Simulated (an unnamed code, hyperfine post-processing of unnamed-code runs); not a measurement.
**NaVF3: paramagnetic NMR shifts**

Aim: the shifts that the unpaired electrons of V give to the NMR lines of 23Na and 19F in NaVF3 at 340 K.

Program: the unnamed code. Level of theory: DFT, PBEsol+U, plane-wave PAW, default files (PAW set soft_2), collinear spin, scalar-relativistic. Results are calculated unless marked as measured.

In doubt: where a d or f shell is part filled, a hybrid can land on a higher state (unnamed code), so the values of those runs are not to be relied on.

### Step 1. Starting point

Symmetry: Pm-3m, No. 221, cubic system. Conventional cell: a = 4.168 Å, b = 4.168 Å, c = 4.168 Å, α = 90.00°, β = 90.00°, γ = 90.00°. V has 6 F at 2.08 Å nearest. Na has 12 F at 2.95 Å nearest. F has 2 V at 2.08 Å nearest. Nearest to F lie 2 V at 2.08 Å. Farther neighbours and most contacts between anions are not listed.

The cell is a computed entry of the Materials Project; it need not be the form that is stable at ambient conditions. The run's cell holds 10 atoms, a multiple of the primitive cell, so that one ion can be reversed against another. The atoms were relaxed beforehand at this level of theory at fixed cell, with all moments parallel.

### Step 2. All moments parallel

The hyperfine field is read from the state with all V moments parallel, which stands for the saturated paramagnet. A Hubbard U holds the open shell closer to the ion than the plain functional does, which changes how much spin reaches the ligands.

input.yaml reads:

```yaml
crystal:
  lattice:
    - [8.335674, 0.0, 0.0]
    - [0.0, 4.167837, 0.0]
    - [0.0, 0.0, 4.167837]
  atoms:
    - { symbol: V, position: [0.25, 0.5, 0.5], spin: 3.0 }
    - { symbol: V, position: [0.75, 0.5, 0.5], spin: 3.0 }
    - { symbol: Na, position: [0.0, 0.0, 0.0] }
    - { symbol: Na, position: [0.5, 0.0, 0.0] }
    - { symbol: F, position: [0.25, 0.5, 0.0] }
    - { symbol: F, position: [0.75, 0.5, 0.0] }
    - { symbol: F, position: [0.25, 0.0, 0.5] }
    - { symbol: F, position: [0.75, 0.0, 0.5] }
    - { symbol: F, position: [0.0, 0.5, 0.5] }
    - { symbol: F, position: [0.5, 0.5, 0.5] }
magnetization:
  spin_polarized: true
kpoints:
  mp_grid: { grid: [3, 5, 5] }
scf:
  lower_state_search: "off"
  occupations: { method: fermi_dirac, width: 0.02 }
hamiltonian:
  xc: pbesol
  hubbard: [{ species: V, l: d, u_eff: 3.25 }]
output:
  efg:
    contact_densities: true
    quadrupole_moments_barn: { V: -0.052, Na: 0.104 }
  forces: false
  write_density: true
  write_potential: true
  elf: true
  volumetric_format: npy
```

Run with:

```
$ dft run input.yaml --threads 4 --pin off --max-ram 8192MiB --backend cpu --events-out ev --progress --plain --runs-dir out
```

Numbers of over 12 decimals in the logs are rounded to 6 here.

The log of the run:

```text
[a pick of lines, long numbers rounded; other set-up, energy and force rows are left out]
Functional definition: PBEsol
Crystal: 10 atoms, lattice volume = 144.798 Å³
Basis set: ecut = 420 eV, 2787 PW (Γ)
Symmetry: 32 space group operations
Magnetic group: BNS 221.92 (UNI 1594), of the structure as read, at distance tolerance 5.3e-5 Å
k-points: 12 of 75
Functional: x = pbesol(κ = 0.804, μ = 0.123457), c = pbesol(β = 0.046)
SCF iter   1: F=—  HF=-13550.177154 eV  |F-HF|=—  |Δ(HF+E_count)|=         —  Δρ=2.02e-1 (↑2.02e-1 ↓1.29e-1)  dr2=1.56e2  dr2_m=3.30e0  M=7.166 μB ∫|m|=8.183 μB  β_m=0.30  ethr=3.10e-3  ⟨swp⟩=6.2  Hψ=4661  notcnv=0  defer=1
preconditioner: auto → Kerker (q_TF=auto, 2.501 Å⁻¹)  [metal: Δε(μ)=0.005 eV  Ē_g=10.586 eV  σ=0.020 eV  W_gap=0.06  n_scr=38 (ndim 8)  ℏωp=22.7 eV  f_vac=0.013  D(μ)=10.18/eV (n_scr^D=116)]
SCF iter   2: F=—  HF=-13529.461501 eV  |F-HF|=—  |Δ(HF+E_count)|=    2.07e1  Δρ=4.43e-2 (↑4.43e-2 ↓2.88e-2)  dr2=5.33e0  dr2_m=4.21e-1  M=6.000 μB ∫|m|=6.448 μB  β_m=0.30  ethr=3.10e-3  ⟨swp⟩=4.0  Hψ=3289  notcnv=0  defer=108
SCF iter   3: F=—  HF=-13529.849421 eV  |F-HF|=—  |Δ(HF+E_count)|=   3.88e-1  Δρ=3.26e-2 (↑3.26e-2 ↓2.04e-2)  dr2=2.77e0  dr2_m=2.56e-1  M=6.000 μB ∫|m|=6.329 μB  β_m=0.30  ethr=3.10e-3  ⟨swp⟩=2.2  Hψ=1693  notcnv=0  defer=114
SCF iter   4: F=—  HF=-13530.252951 eV  |F-HF|=—  |Δ(HF+E_count)|=   4.04e-1  Δρ=2.43e-2 (↑2.43e-2 ↓1.53e-2)  dr2=1.64e0  dr2_m=1.47e-1  M=6.000 μB ∫|m|=6.258 μB  β_m=0.65  ethr=3.10e-3  ⟨swp⟩=2.3  Hψ=1581  notcnv=0  defer=114
SCF iter   5: F=—  HF=-13530.729692 eV  |F-HF|=—  |Δ(HF+E_count)|=   4.77e-1  Δρ=4.03e-3 (↑4.03e-3 ↓3.99e-3)  dr2=1.02e-1  dr2_m=3.04e-3  M=6.000 μB ∫|m|=6.115 μB  β_m=0.79  ethr=1.91e-3  ⟨swp⟩=3.2  Hψ=2488  notcnv=0  defer=112
SCF iter   6: F=—  HF=-13530.745095 eV  |F-HF|=—  |Δ(HF+E_count)|=   1.54e-2  Δρ=2.54e-3 (↑2.54e-3 ↓2.07e-3)  dr2=2.73e-2  dr2_m=2.77e-4  M=6.000 μB ∫|m|=6.106 μB  β_m=0.84  ethr=1.19e-4  ⟨swp⟩=2.6  Hψ=2422  notcnv=0  defer=111
SCF iter   7: F=—  HF=-13530.752032 eV  |F-HF|=—  |Δ(HF+E_count)|=   6.94e-3  Δρ=1.32e-3 (↑1.32e-3 ↓1.01e-3)  dr2=4.96e-3  dr2_m=1.41e-4  M=6.000 μB ∫|m|=6.106 μB  β_m=0.83  ethr=3.18e-5  ⟨swp⟩=3.3  Hψ=2360  notcnv=0  defer=108
SCF iter   8: F=—  HF=-13530.754110 eV  |F-HF|=—  |Δ(HF+E_count)|=   2.08e-3  Δρ=3.22e-4 (↑3.22e-4 ↓3.21e-4)  dr2=4.91e-4  dr2_m=1.11e-5  M=6.000 μB ∫|m|=6.106 μB  β_m=0.87  ethr=5.77e-6  ⟨swp⟩=2.0  Hψ=1983  notcnv=0  defer=110
SCF iter   9: F=—  HF=-13530.754823 eV  |F-HF|=—  |Δ(HF+E_count)|=   7.14e-4  Δρ=1.05e-4 (↑1.05e-4 ↓8.12e-5)  dr2=3.31e-5  dr2_m=1.07e-6  M=6.000 μB ∫|m|=6.106 μB  β_m=0.93  ethr=5.71e-7  ⟨swp⟩=2.0  Hψ=2347  notcnv=0  defer=110
SCF iter  10: F=—  HF=-13530.754909 eV  |F-HF|=—  |Δ(HF+E_count)|=   8.60e-5  Δρ=3.60e-5 (↑3.09e-5 ↓3.60e-5)  dr2=6.29e-6  dr2_m=4.17e-8  M=6.000 μB ∫|m|=6.106 μB  β_m=0.96  ethr=3.85e-8  ⟨swp⟩=2.1  Hψ=2034  notcnv=0  defer=109
SCF iter  11: F=—  HF=-13530.754927 eV  |F-HF|=—  |Δ(HF+E_count)|=   1.81e-5  Δρ=1.95e-5 (↑1.95e-5 ↓1.22e-5)  dr2=1.18e-6  dr2_m=4.81e-8  M=6.000 μB ∫|m|=6.106 μB  β_m=0.98  ethr=7.32e-9  ⟨swp⟩=2.0  Hψ=2118  notcnv=0  defer=109
SCF iter  12: F=—  HF=-13530.754929 eV  |F-HF|=—  |Δ(HF+E_count)|=   1.84e-6  Δρ=6.27e-6 (↑6.27e-6 ↓4.27e-6)  dr2=2.07e-7  dr2_m=7.03e-9  M=6.000 μB ∫|m|=6.106 μB  β_m=0.99  ethr=1.38e-9  ⟨swp⟩=2.0  Hψ=2254  notcnv=0  defer=109
iter 13 met the thresholds in force, and the SCF goes on: an eigenvalue changes by 0.51 meV, over its tolerance of 0.50 meV (output.eigenvalues, Limitations)
SCF iter  13: F=-13530.754929 eV  HF=-13530.754929 eV  |F-HF|=1.90e-8  |Δ(HF+E_count)|=   1.18e-7  Δρ=2.69e-6 (↑2.65e-6 ↓2.69e-6)  dr2=6.41e-8  dr2_m=1.46e-10  M=6.000 μB ∫|m|=6.106 μB  β_m=1.00  ethr=1.16e-10  ⟨swp⟩=8.7  Hψ=4174  notcnv=0
iter 14 met the thresholds in force, and the SCF goes on: an eigenvalue changes by 0.12 meV, over its tolerance of 0.06 meV (output.eigenvalues, Limitations)
SCF iter  14: F=-13530.754929 eV  HF=-13530.754929 eV  |F-HF|=1.64e-8  |Δ(HF+E_count)|=   2.46e-9  Δρ=2.57e-6 (↑2.57e-6 ↓2.50e-6)  dr2=2.89e-8  dr2_m=2.03e-10  M=6.000 μB ∫|m|=6.106 μB  β_m=1.00  ethr=7.45e-11  ⟨swp⟩=1.1  Hψ=3344  notcnv=0
SCF iter  15: F=-13530.754929 eV  HF=-13530.754929 eV  |F-HF|=8.13e-8  |Δ(HF+E_count)|=   2.09e-8  Δρ=4.89e-6 (↑4.84e-6 ↓4.89e-6)  dr2=8.79e-8  dr2_m=6.90e-11  M=6.000 μB ∫|m|=6.106 μB  ethr=3.36e-11  ⟨swp⟩=1.1  Hψ=3379  notcnv=0
SCF 1 converged in 15 iterations: F = -13530.754929 eV  dr2 = 8.79e-8
SCF converged after 15 iterations
an eigenvalue changed by more than its tolerance at an iteration that met the thresholds in force, so the SCF went on 2 times, its first undamped step at iteration 14: the last check found none over its tolerance
Magnetization: 6.0000 μB (46.0000 up, 40.0000 down)
Absolute magnetization: 6.1117 μB (∫|ρ↑−ρ↓|, with the PAW one-centre terms)
Per-site moments (μB) at R_I (Å): [(2.247438, 0.859616), (2.247438, 0.859616), (0.00192163, 1.215681), (0.00192163, 1.215681), (0.020061, 0.859616), (0.020061, 0.859616), (0.020061, 0.859616), (0.020061, 0.859616), (0.020058, 0.859616), (0.020058, 0.859616)]
Free energy (F): -13530.754929 eV
Fermi energy:    6.254711 eV
--- PAW observables at the nuclei: V_zz in 10²¹ V/m², potentials from the cell's mean, atoms counted from 1 ---
  atom   1  V  V_zz =    +0.001319   η = 0.0000   by run symmetry: allowed   C_q = -0.0017 MHz
            electrostatic potential = -2687.111436 V   contact ρ = 65822.790798 e/Å³   contact ρ_s (e/Å³): all electrons -3.000512, valence +1.523371
  atom   2  V  V_zz =    +0.001319   η = 0.0000   by run symmetry: allowed   C_q = -0.0017 MHz
            electrostatic potential = -2687.111436 V   contact ρ = 65822.790798 e/Å³   contact ρ_s (e/Å³): all electrons -3.000512, valence +1.523371
  atom   3  Na V_zz =    +0.000017   η = 0.0000   by run symmetry: allowed   C_q = +0.0000 MHz
            electrostatic potential = -975.319142 V   contact ρ = 5874.927214 e/Å³   contact ρ_s (e/Å³): all electrons -0.005124, valence -0.006236
  atom   4  Na V_zz =    +0.000017   η = 0.0000   by run symmetry: allowed   C_q = +0.0000 MHz
            electrostatic potential = -975.319142 V   contact ρ = 5874.927214 e/Å³   contact ρ_s (e/Å³): all electrons -0.005124, valence -0.006236
  atom   5  F  V_zz =    +7.038524   η = 0.0002   by run symmetry: allowed
            electrostatic potential = -735.119489 V   contact ρ = 3108.523626 e/Å³   contact ρ_s (e/Å³): all electrons -0.114664, valence -0.083235
  atom   6  F  V_zz =    +7.038524   η = 0.0002   by run symmetry: allowed
            electrostatic potential = -735.119489 V   contact ρ = 3108.523626 e/Å³   contact ρ_s (e/Å³): all electrons -0.114664, valence -0.083235
  atom   7  F  V_zz =    +7.038524   η = 0.0002   by run symmetry: allowed
            electrostatic potential = -735.119489 V   contact ρ = 3108.523626 e/Å³   contact ρ_s (e/Å³): all electrons -0.114664, valence -0.083235
  atom   8  F  V_zz =    +7.038524   η = 0.0002   by run symmetry: allowed
            electrostatic potential = -735.119489 V   contact ρ = 3108.523626 e/Å³   contact ρ_s (e/Å³): all electrons -0.114664, valence -0.083235
  atom   9  F  V_zz =    +7.037548   η = 0.0000   by run symmetry: allowed
            electrostatic potential = -735.121472 V   contact ρ = 3108.523845 e/Å³   contact ρ_s (e/Å³): all electrons -0.114616, valence -0.083191
  atom  10  F  V_zz =    +7.037548   η = 0.0000   by run symmetry: allowed
            electrostatic potential = -735.121472 V   contact ρ = 3108.523845 e/Å³   contact ρ_s (e/Å³): all electrons -0.114616, valence -0.083191
--- Band table (eV; the first three rows and the last of 24) ---
  k-point 0 ↑: bands = ["-58.0089", "-58.0083", "-46.8969", "-46.8968", "-32.0665", "-32.0405", "-32.0405", "-32.0405", "-32.0400", "-32.0400", "-18.9912", "-18.9606", "-18.9606", "-18.9606", "-18.9603", "-18.9603", "-18.3359", "-18.1467", "-17.8830", "-17.8687", "-17.8685", "-17.8653", "-1.0646", "-0.6197", "-0.6195", "-0.6195", "-0.3654", "-0.3654", "0.0229", "0.1295", "0.1295", "0.6983", "0.8411", "0.8411", "0.8412", "0.9110", "0.9110", "0.9474", "0.9475", "0.9475", "4.4310", "4.4310", "4.4310", "4.4603", "5.2502", "5.2502", "6.7211", "8.9250", "8.9250", "8.9471", "9.0692", "9.3893", "10.8107", "14.3199", "14.3199", "14.7225"]
  k-point 1 ↑: bands = ["-58.0088", "-58.0083", "-46.8972", "-46.8969", "-32.0663", "-32.0495", "-32.0489", "-32.0404", "-32.0404", "-32.0398", "-18.9852", "-18.9719", "-18.9653", "-18.9605", "-18.9605", "-18.9600", "-18.2747", "-18.1021", "-17.8768", "-17.8681", "-17.8676", "-17.8650", "-1.1666", "-0.7638", "-0.5670", "-0.5634", "-0.5632", "-0.4842", "-0.3131", "0.1357", "0.3518", "0.5715", "0.6256", "0.6256", "0.6725", "0.7027", "0.7903", "0.9135", "0.9136", "1.0162", "4.4411", "4.7330", "4.7330", "4.7558", "5.2553", "5.4171", "7.2787", "8.9329", "9.0766", "9.3060", "9.6662", "9.6875", "10.9500", "12.6907", "13.9510", "14.6715"]
  k-point 2 ↑: bands = ["-58.0084", "-58.0081", "-46.8979", "-46.8968", "-32.0660", "-32.0640", "-32.0634", "-32.0400", "-32.0400", "-32.0395", "-18.9885", "-18.9761", "-18.9732", "-18.9603", "-18.9603", "-18.9595", "-18.1674", "-18.0299", "-17.8784", "-17.8670", "-17.8658", "-17.8647", "-1.4280", "-1.0175", "-1.0107", "-0.5899", "-0.4117", "-0.4115", "-0.1518", "0.0919", "0.1458", "0.2160", "0.2160", "0.2568", "0.4037", "0.4470", "0.7117", "0.9107", "0.9109", "1.3149", "4.4575", "5.1780", "5.1780", "5.1937", "5.2637", "5.7126", "8.5322", "8.9451", "9.2082", "9.6545", "10.5691", "10.7005", "11.0625", "11.3477", "12.1185", "13.8410"]
  k-point 11 ↓: bands = ["-55.3679", "-55.3678", "-46.8957", "-46.8954", "-29.4691", "-29.4690", "-29.4688", "-29.4687", "-29.4623", "-29.4420", "-18.9726", "-18.9701", "-18.9684", "-18.9659", "-18.9637", "-18.9607", "-17.9532", "-17.8724", "-17.8089", "-17.8079", "-17.8059", "-17.8039", "-1.4030", "-1.2182", "-0.4219", "-0.4122", "-0.3895", "-0.3718", "-0.3476", "-0.2232", "-0.2074", "-0.1906", "0.1241", "0.1275", "0.9942", "0.9957", "1.2716", "1.2802", "1.3488", "1.3567", "10.3044", "10.6301", "10.9981", "11.0346", "11.1188", "11.2454", "11.2550", "11.3260", "11.3782", "11.8755", "11.9214", "12.0826", "12.3219", "12.5349", "12.5377", "12.8894"]
Occupation matrices written to <dir>
```

Run time: 6.5 s. Hardware: 4 threads of Arm Neoverse V2, shared host; peak memory 0.64 GiB; 22 s of CPU time.

The cell holds 6.00 μB on 2 V, so S = 1.50. The contact field is B = (2μ₀/3) μB ρ_s, 7.769 T for 1 e/Å³, and A_iso = γB/(2πS) sums over all ions. The valence part leaves out the polarisation of the shells that the files keep in the core (H has none; for Li and Na most or all inner electrons count as valence):

| site | atom | atoms in cell | links to V | field (T) | valence part (T) | A_iso (MHz) |
| --- | --- | --- | --- | --- | --- | --- |
| Na | 3 | 2 | 8 V through links of 90° (24) | -0.0398 | -0.0485 | -0.299 |
| F | 5 | 6 | bonded to 2 V at 2.08 Å | -0.891 | -0.647 | -23.8 |

Spin density in the ac plane at fractional y = 0.500, with atoms of V and F within 0.2 Å of it.

Values in e/Å³, 6 rows by 16 columns, each cell a mean:
```
0.0 0.0 0.0 0.0 0.0 0.0 0.0 0.0 0.0 0.0 0.0 0.0 0.0 0.0 0.0 0.0
0.0 0.0 0.1 0.1 0.1 0.1 0.0 0.0 0.0 0.0 0.1 0.1 0.1 0.1 0.0 0.0
0.0 0.0 0.1 1.3 1.9 0.3 0.0 0.0 0.0 0.0 0.1 1.3 1.9 0.3 0.0 0.0
0.0 0.0 0.1 0.9 1.2 0.3 0.0 0.0 0.0 0.0 0.1 0.9 1.2 0.3 0.0 0.0
0.0 0.0 0.0 0.0 0.0 0.0 0.0 0.0 0.0 0.0 0.0 0.0 0.0 0.0 0.0 0.0
0.0 0.0 0.0 0.0 0.0 0.0 0.0 0.0 0.0 0.0 0.0 0.0 0.0 0.0 0.0 0.0
```
Columns run along a (8.3 Å), rows up along c (4.2 Å). Atoms in or near the plane, at fractional coordinates: V at (0.25, 0.50), V at (0.75, 0.50), F at (0.25, 0.00), F at (0.75, 0.00), F at (0.00, 0.50), F at (0.50, 0.50).

### Step 3. Spin flips

Above the ordering point the moments are not free: their couplings set the Weiss constant, which scales every shift. Reversing one ion measures these couplings, and shows at once how much of each shift that ion sends.

Edit input.yaml of step 2 so:

```diff
@@ -6,4 +6,4 @@
   atoms:
-    - { symbol: V, position: [0.25, 0.5, 0.5], spin: 3.0 }
-    - { symbol: V, position: [0.75, 0.5, 0.5], spin: 3.0 }
+    - { symbol: V, position: [0.25, 0.5, 0.5], spin: -2.2 }
+    - { symbol: V, position: [0.75, 0.5, 0.5], spin: 2.2 }
     - { symbol: Na, position: [0.0, 0.0, 0.0] }
@@ -31,5 +31 @@
   forces: false
-  write_density: true
-  write_potential: true
-  elf: true
-  volumetric_format: npy
```

The log of the run:

```text
[a pick of lines, long numbers rounded; other set-up, energy and force rows are left out]
[...]
atom   1  V  V_zz =    +0.005769   η = 0.0000   by run symmetry: allowed   C_q = -0.0073 MHz
[...]
atom   2  V  V_zz =    +0.005769   η = 0.0000   by run symmetry: allowed   C_q = -0.0073 MHz
[...]
atom   3  Na V_zz =    -0.002037   η = 0.0000   by run symmetry: allowed   C_q = -0.0051 MHz
[...]
atom   4  Na V_zz =    -0.002037   η = 0.0000   by run symmetry: allowed   C_q = -0.0051 MHz
[...]
atom   5  F  V_zz =    +7.043789   η = 0.0023   by run symmetry: allowed
[...]
atom   6  F  V_zz =    +7.043789   η = 0.0023   by run symmetry: allowed
[...]
atom   7  F  V_zz =    +7.043789   η = 0.0023   by run symmetry: allowed
[...]
atom   8  F  V_zz =    +7.043789   η = 0.0023   by run symmetry: allowed
[...]
atom   9  F  V_zz =    +7.001729   η = 0.0000   by run symmetry: allowed
[...]
atom  10  F  V_zz =    +7.001729   η = 0.0000   by run symmetry: allowed
[...]
Occupation matrices written to <dir>
```

Wall time 3.5 s (4 threads); peak memory 0.62 GiB; 12 s of CPU time.

The parallel state has -13530.7549 eV at zero smearing. Each flip reverses one ion with all its periodic images. It gives an energy and, by half the change of the contact field, the share of that set of ions in each shift at 340 K (ppm; atoms of one site can get unlike shares):

| atom reversed | energy (eV) | change (meV) | Na | F |
| --- | --- | --- | --- | --- |
| V1 | -13530.7748 | -19.9 | -66 | -3050 / -1470 / 121 |

In mean-field theory Θ = ΔE (S + 1) / (6 S k_B): Θ = -64 K. Couplings between an ion and its own images are missing, and in this cell images lie no farther than 1.2 times the shortest distance between magnetic ions, so couplings that may matter are lost and this Θ is not relied on. Θ = 0 is used for the shifts.

### Step 4. The ladder of functionals

Spin transfer to the ligands hangs on how far the functional delocalises the open shell, so other levels show how much the fields depend on it.

Contact fields (T) with all moments parallel; times on 4 threads of Arm Neoverse V2, shared host. B3LYP ran on a 2×4×4 mesh, against 3×5×5 for the first row.

| level | moment (μB) | time | Na | F |
| --- | --- | --- | --- | --- |
| PBEsol +U V 3.25 eV | 6.00 | 6.5 s | -0.0398 | -0.891 |
| PBEsol +U V 2 eV | 6.00 | 4.4 s | -0.0315 | -0.860 |
| PBEsol +U V 4 eV | 6.00 | 4.6 s | -0.0410 | -0.904 |
| B3LYP (in doubt) | 6.00 | 37 s | -0.117 | 0.0819 |

### Step 5. From fields to shifts

The shift is δ = B · g μB (S + 1) / (3 k_B (T − Θ)) with g = 2; at 340 K and Θ = 0 K one tesla gives 3293 ppm. The anisotropy is a sum over point dipoles on the V ions, scaled alike; on atoms bound to V, spin in their own p shell adds an anisotropy that this leaves out.

| site | nucleus | δ_iso (ppm) | with the calculated Θ | reduced anisotropy (ppm) | asymmetry |
| --- | --- | --- | --- | --- | --- |
| Na | 23Na | -131 | -110 | 0.0 | 0.00 |
| F | 19F | -2930 | -2470 | 3810 | 0.00 |

The reduced anisotropy is δ_zz − δ_iso, with zz the principal value farthest from δ_iso. The Weiss constant adds its own doubt: exchange couplings from semilocal functionals with a U can miss even their sign, and a Θ lower by 100 K would lower every shift by 23 %.

19F MAS at 7.05 T (282.5 MHz), 62.5 kHz, 340 K; contact and dipolar shift alone, no orbital or quadrupolar part; lines under 1.5 % of the strongest are left out. Lines of the NMR spectrum (strongest = 100):

| position (ppm) | label | intensity |
| --- | --- | --- |
| -5366.6 | F -11 | 3.6 |
| -5145.4 | F -10 | 10 |
| -4924.2 | F -9 | 34 |
| -4703.0 | F -8 | 82 |
| -4481.8 | F -7 | 100 |
| -4260.6 | F -6 | 74 |
| -4039.4 | F -5 | 56 |
| -3818.2 | F -4 | 23 |
| -3597.0 | F -3 | 25 |
| -3375.8 | F -2 | 30 |
| -3154.6 | F -1 | 43 |
| -2933.4 | F centre | 29 |
| -2712.2 | F +1 | 17 |
| -2491.0 | F +2 | 30 |
| -2269.7 | F +3 | 29 |
| -2048.5 | F +4 | 18 |
| -1827.3 | F +5 | 25 |
| -1606.1 | F +6 | 26 |
| -1384.9 | F +7 | 12 |
| -1163.7 | F +8 | 28 |
| -942.5 | F +9 | 19 |
| -721.3 | F +10 | 19 |
| -500.1 | F +11 | 15 |
| -278.9 | F +12 | 19 |
| -57.7 | F +13 | 23 |
| 163.5 | F +14 | 22 |
| 384.7 | F +15 | 17 |
| 605.9 | F +16 | 11 |
| 827.1 | F +17 | 6.3 |
| 1048.3 | F +18 | 3.1 |

### Step 6. Summary of results

| Quantity | Value |
| --- | --- |
| spin of V | 1.50 |
| Weiss constant, mean field (rough, not used) | -64 K |
| 23Na contact shift at 340 K, Θ = 0 K | -131 ppm |
| 19F contact shift at 340 K, Θ = 0 K | -2930 ppm |

In words: At 340 K the V moments shift 23Na on Na by -131 ppm and 19F on F by -2930 ppm, scaled with a pure Curie law. No measured Weiss constant is at hand, and the one from single flips is too rough to scale with, so the shifts are given for a pure Curie law; each 30 K of Θ would move them by about 9 %. The flip reverses only 2 of the 6 nearest couplings; if all are alike and farther ones are small, Θ would be near -192 K, and at 340 K every shift would be 0.64 times the value at Θ = 0. The calculated Θ of -64 K would multiply them by 0.84. Over the levels shown that keep the moment and carry no mark, the field at Na runs from -0.0410 T (PBEsol +U V 4 eV) to -0.0315 T (PBEsol +U V 2 eV). 2 further runs of this session (trial settings, or flips that did not finish) are not shown. The shift of Na is negative: the spin density at the nucleus is opposite to the V moments, the mark of spin polarisation outweighing delocalisation. All this holds only well above the ordering temperature and the strongest exchange, neither of which is computed. The orbital (chemical) shift and the pseudocontact shift from g anisotropy are not included. For anions bound to the magnetic ion the point-dipole anisotropy lacks the spin in their own p orbitals, and their lines are broad and relax fast. On F total and valence fields differ by over a quarter of the total (by up to 0.27 times the total); that core part hangs on the functional and on the program's treatment of the cores, and where it exceeds the total neither size nor sign of the shift is settled. The dipole sum is for a spherical crystallite; bulk susceptibility, which broadens real lines, and quadrupolar couplings are left out.

[Logs are printed without paths, hosts, clocks, repeated set-up lines and the standing remarks that a program may print on its own settings, such as how far it seeks lower states.]

[Hosts, paths, dates, database ids (printed as entryN), source tags and the programs' standing remarks are cut or masked in the printed files.]
